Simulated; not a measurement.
# MgCo3C: which magnetic order is lowest

A self-consistent run ends on one state, which hangs on the start. Several orders of MgCo3C are therefore started and their energies compared.

Main program and level: unnamed code; PBEsol; plane-wave spin-polarised DFT, collinear, PAW, self-consistent single point; PAW set soft_1.

This is a report of a sequence of runs, with most program output left out.

## (1) The starting structure

It takes space group Pm-3m (No. 221, cubic). Conventional cell: a = 3.762 Å, b = 3.762 Å, c = 3.762 Å, α = 90.00°, β = 90.00°, γ = 90.00°. Mg has 12 Co at 2.66 Å nearest. Co has 2 C at 1.88 Å and 8 Co at 2.66 Å and 4 Mg at 2.66 Å nearest. C has 6 Co at 1.88 Å nearest. Farther neighbours are not listed.

## (2) Order 1, typed as ferro +++

The first start has every moment pointing the same way.

input.yaml reads:

```yaml
crystal:
  lattice:
    - [3.76239029, 0.0, 0.0]
    - [0.0, 3.76239029, 0.0]
    - [0.0, 0.0, 3.76239029]
  atoms:
    - { symbol: Mg, position: [0.0, 0.0, 0.0] }
    - { symbol: Co, position: [0.0, 0.5, 0.5], spin: 2.0 }
    - { symbol: Co, position: [0.5, 0.0, 0.5], spin: 2.0 }
    - { symbol: Co, position: [0.5, 0.5, 0.0], spin: 2.0 }
    - { symbol: C, position: [0.5, 0.5, 0.5] }
magnetization:
  spin_polarized: true
kpoints:
  mp_grid: { grid: [10, 10, 10] }
hamiltonian:
  xc: pbesol
  pseudopotentials: { kind: paw, paw: { folder: soft_1 }, xc_functional: pbe }
scf:
  occupations: { method: fermi_dirac, width: 0.1 }
  lower_state_search: "off"
checkpoint:
  write: ground.run
  compress: false
  write_wavefunctions: false
  write_every: 100000
```

Run with:

```bash
$ dft run input.yaml --threads 4 --pin off --max-ram 8192MiB --backend cpu --events-out ev --progress --plain --runs-dir out
```

It took 8.3 s on 4 threads of Arm Neoverse V1, shared host; peak memory 0.46 GiB; 29 s of CPU time.

Site moment by atom:

```csv
atom,site moment (μB)
Mg1,-0.018
Co2,0.307
Co3,0.307
Co4,0.307
C5,-0.027
```

The run ends ferromagnetic, with moments up to 0.307 μB.

## (3) Run 2 (ferri ++−)

Opposed moments come next; the k mesh has the same density, so that energies compare.

Edit input.yaml of step 2 so:

```diff
@@ -9,3 +9,3 @@
     - { symbol: Co, position: [0.5, 0.0, 0.5], spin: 2.0 }
-    - { symbol: Co, position: [0.5, 0.5, 0.0], spin: 2.0 }
+    - { symbol: Co, position: [0.5, 0.5, 0.0], spin: -2.0 }
     - { symbol: C, position: [0.5, 0.5, 0.5] }
```

The job ended after 20 s (4 threads; peak memory 0.63 GiB).

Site moment by atom:

```
atom  site moment (μB)
 Mg1            -0.018
 Co2             0.307
 Co3             0.307
 Co4             0.307
  C5            -0.027
```

The run ends ferromagnetic, with moments up to 0.307 μB; some typed moments turned over.

## (4) Start 3: antiferro q=(1/2,1/2,1/2) +−+−+−

Wavevectors q are in fractions of the reciprocal vectors of the first cell as typed.

The cell is doubled to 10 atoms to hold this order.

input.yaml, the sections that differ from step 3:

```yaml
crystal:
  lattice:
    - [7.52478058, 0.0, 0.0]
    - [3.76239029, 3.76239029, 0.0]
    - [3.76239029, 0.0, 3.76239029]
  atoms:
    - { symbol: Mg, position: [0.0, 0.0, 0.0] }
    - { symbol: Mg, position: [0.5, 0.0, 0.0] }
    - { symbol: Co, position: [0.5, 0.5, 0.5], spin: 2.0 }
    - { symbol: Co, position: [0.0, 0.5, 0.5], spin: -2.0 }
    - { symbol: Co, position: [0.0, 0.0, 0.5], spin: 2.0 }
    - { symbol: Co, position: [0.5, 0.0, 0.5], spin: -2.0 }
    - { symbol: Co, position: [0.0, 0.5, 0.0], spin: 2.0 }
    - { symbol: Co, position: [0.5, 0.5, 0.0], spin: -2.0 }
    - { symbol: C, position: [0.75, 0.5, 0.5] }
    - { symbol: C, position: [0.25, 0.5, 0.5] }
kpoints:
  mp_grid: { grid: [5, 10, 10] }
# magnetization, hamiltonian, scf, checkpoint: as in step 3
```

The job ended after 21 s (4 threads; peak memory 0.94 GiB).

The site moment vanishes on all atoms.

The run ends non-magnetic by the rule used here (no moment over 0.15 μB; the largest is 0.000), 1.34 meV an atom above the first run in free energy.

## (5) Order 4, typed as antiferro q=(0,0,1/2) +−+−+−

A self-consistent run from these starting moments shows which magnetic state they lead to.

The cell is doubled to 10 atoms to hold this order.

This run holds the same structure in another cell (a 7.525 → 3.762 Å, b 5.321 → 3.762 Å, c 5.321 → 7.525 Å, α 60.0 → 90.0°, β 45.0 → 90.0°, γ 45.0 → 90.0°).

input.yaml, the sections that differ from step 4:

```yaml
crystal:
  lattice:
    - [3.76239029, 0.0, 0.0]
    - [0.0, 3.76239029, 0.0]
    - [0.0, 0.0, 7.52478058]
  atoms:
    - { symbol: Mg, position: [0.0, 0.0, 0.0] }
    - { symbol: Mg, position: [0.0, 0.0, 0.5] }
    - { symbol: Co, position: [0.0, 0.5, 0.25], spin: 2.0 }
    - { symbol: Co, position: [0.0, 0.5, 0.75], spin: -2.0 }
    - { symbol: Co, position: [0.5, 0.0, 0.25], spin: 2.0 }
    - { symbol: Co, position: [0.5, 0.0, 0.75], spin: -2.0 }
    - { symbol: Co, position: [0.5, 0.5, 0.0], spin: 2.0 }
    - { symbol: Co, position: [0.5, 0.5, 0.5], spin: -2.0 }
    - { symbol: C, position: [0.5, 0.5, 0.25] }
    - { symbol: C, position: [0.5, 0.5, 0.75] }
kpoints:
  mp_grid: { grid: [10, 10, 5] }
# magnetization, hamiltonian, scf, checkpoint: as in step 4
```

Elapsed: 53 s, on 4 threads; peak memory 0.91 GiB; 3.5 min of CPU time.

The run ends non-magnetic by the rule used here (no moment over 0.15 μB; the largest is 0.134), 1.33 meV an atom above the first run in free energy.

## (6) Start 5: antiferro q=(0,0,1/2) +−−++−

This order needs a doubled cell of 10 atoms.

Edit input.yaml of step 5 so:

```diff
@@ -10,4 +10,4 @@
     - { symbol: Co, position: [0.0, 0.5, 0.75], spin: -2.0 }
-    - { symbol: Co, position: [0.5, 0.0, 0.25], spin: 2.0 }
-    - { symbol: Co, position: [0.5, 0.0, 0.75], spin: -2.0 }
+    - { symbol: Co, position: [0.5, 0.0, 0.25], spin: -2.0 }
+    - { symbol: Co, position: [0.5, 0.0, 0.75], spin: 2.0 }
     - { symbol: Co, position: [0.5, 0.5, 0.0], spin: 2.0 }
```

The job ended after 44 s (4 threads; peak memory 0.91 GiB; 2.9 min of CPU time).

The run ends non-magnetic by the rule used here (no moment over 0.15 μB; the largest is 0.000), 1.35 meV an atom above the first run in free energy.

## (7) Energies of the orders

Lowest of the starts tried; no proof of the ground state; «order kept» is no where a typed moment turned over or fell under 0.15 μB. Ranking, by row:

```csv
typed order,final state,order kept,energy over the lowest (meV an atom),energy (meV a magnetic atom),largest moment (μB),net moment (μB a cell),atoms
ferri ++-,ferromagnetic,no,0,0,0.307,0.864,5
ferro +++,ferromagnetic,yes,0,0,0.307,0.863,5
"antiferro q=(0,0,1/2) +-+-+-",non-magnetic,no,1.335,2.225,0.134,0,10
"antiferro q=(1/2,1/2,1/2) +-+-+-",non-magnetic,no,1.345,2.241,0,0,10
"antiferro q=(0,0,1/2) +--++-",non-magnetic,no,1.345,2.242,0,0,10
```

## (8) Summary of results

```
lowest state found                : ferromagnetic (typed ferri ++−)
largest site moment in that state : 0.307 μB
net moment a cell in that state   : 0.86 μB
next state                        : non-magnetic, 2.22 meV a magnetic atom higher
```

In words: Of the runs that finished, the ferromagnetic state from the start «ferri ++−» lies lowest, with moments up to 0.307 μB, 2.2 meV a magnetic atom below the next, a non-magnetic state. That difference is the free energy gained by forming the moments at this smearing; at zero width it is larger. 4 of 5 starts lost or turned typed moments, so their energies belong to the state reached, not the one typed. These are free energies at a smearing of 0.1 eV; extrapolated to zero width the step to the next state is 6.43 meV a magnetic atom.

**Limits.** Only free energies at a smearing of 0.1 eV are compared; with states at the Fermi level the differences shift at zero width. Only 2 distinct end states were reached, which is no proof of the ground state: further patterns and wavevectors are not in the ranking. The cell is a computed entry of a database, at its computed volume; whether it is the phase that this substance takes at low temperature was not checked, so the results belong to this structure alone. The program's own search for lower states was off in the run that this rests on.

[Logs and program files are shortened in this print: banners, set-up blocks, solver, clock and traceback lines can be left out without a mark of their own.]

[Logs are printed without paths, hosts, clocks, repeated set-up lines and the standing remarks that a program may print on its own settings, such as how far it seeks lower states.]

[Hosts, paths, dates, database ids (printed as entryN), source tags and the programs' standing remarks are cut or masked in the printed files.]

[Where a cell is said to come from a database of computed structures, the database is the Materials Project.]
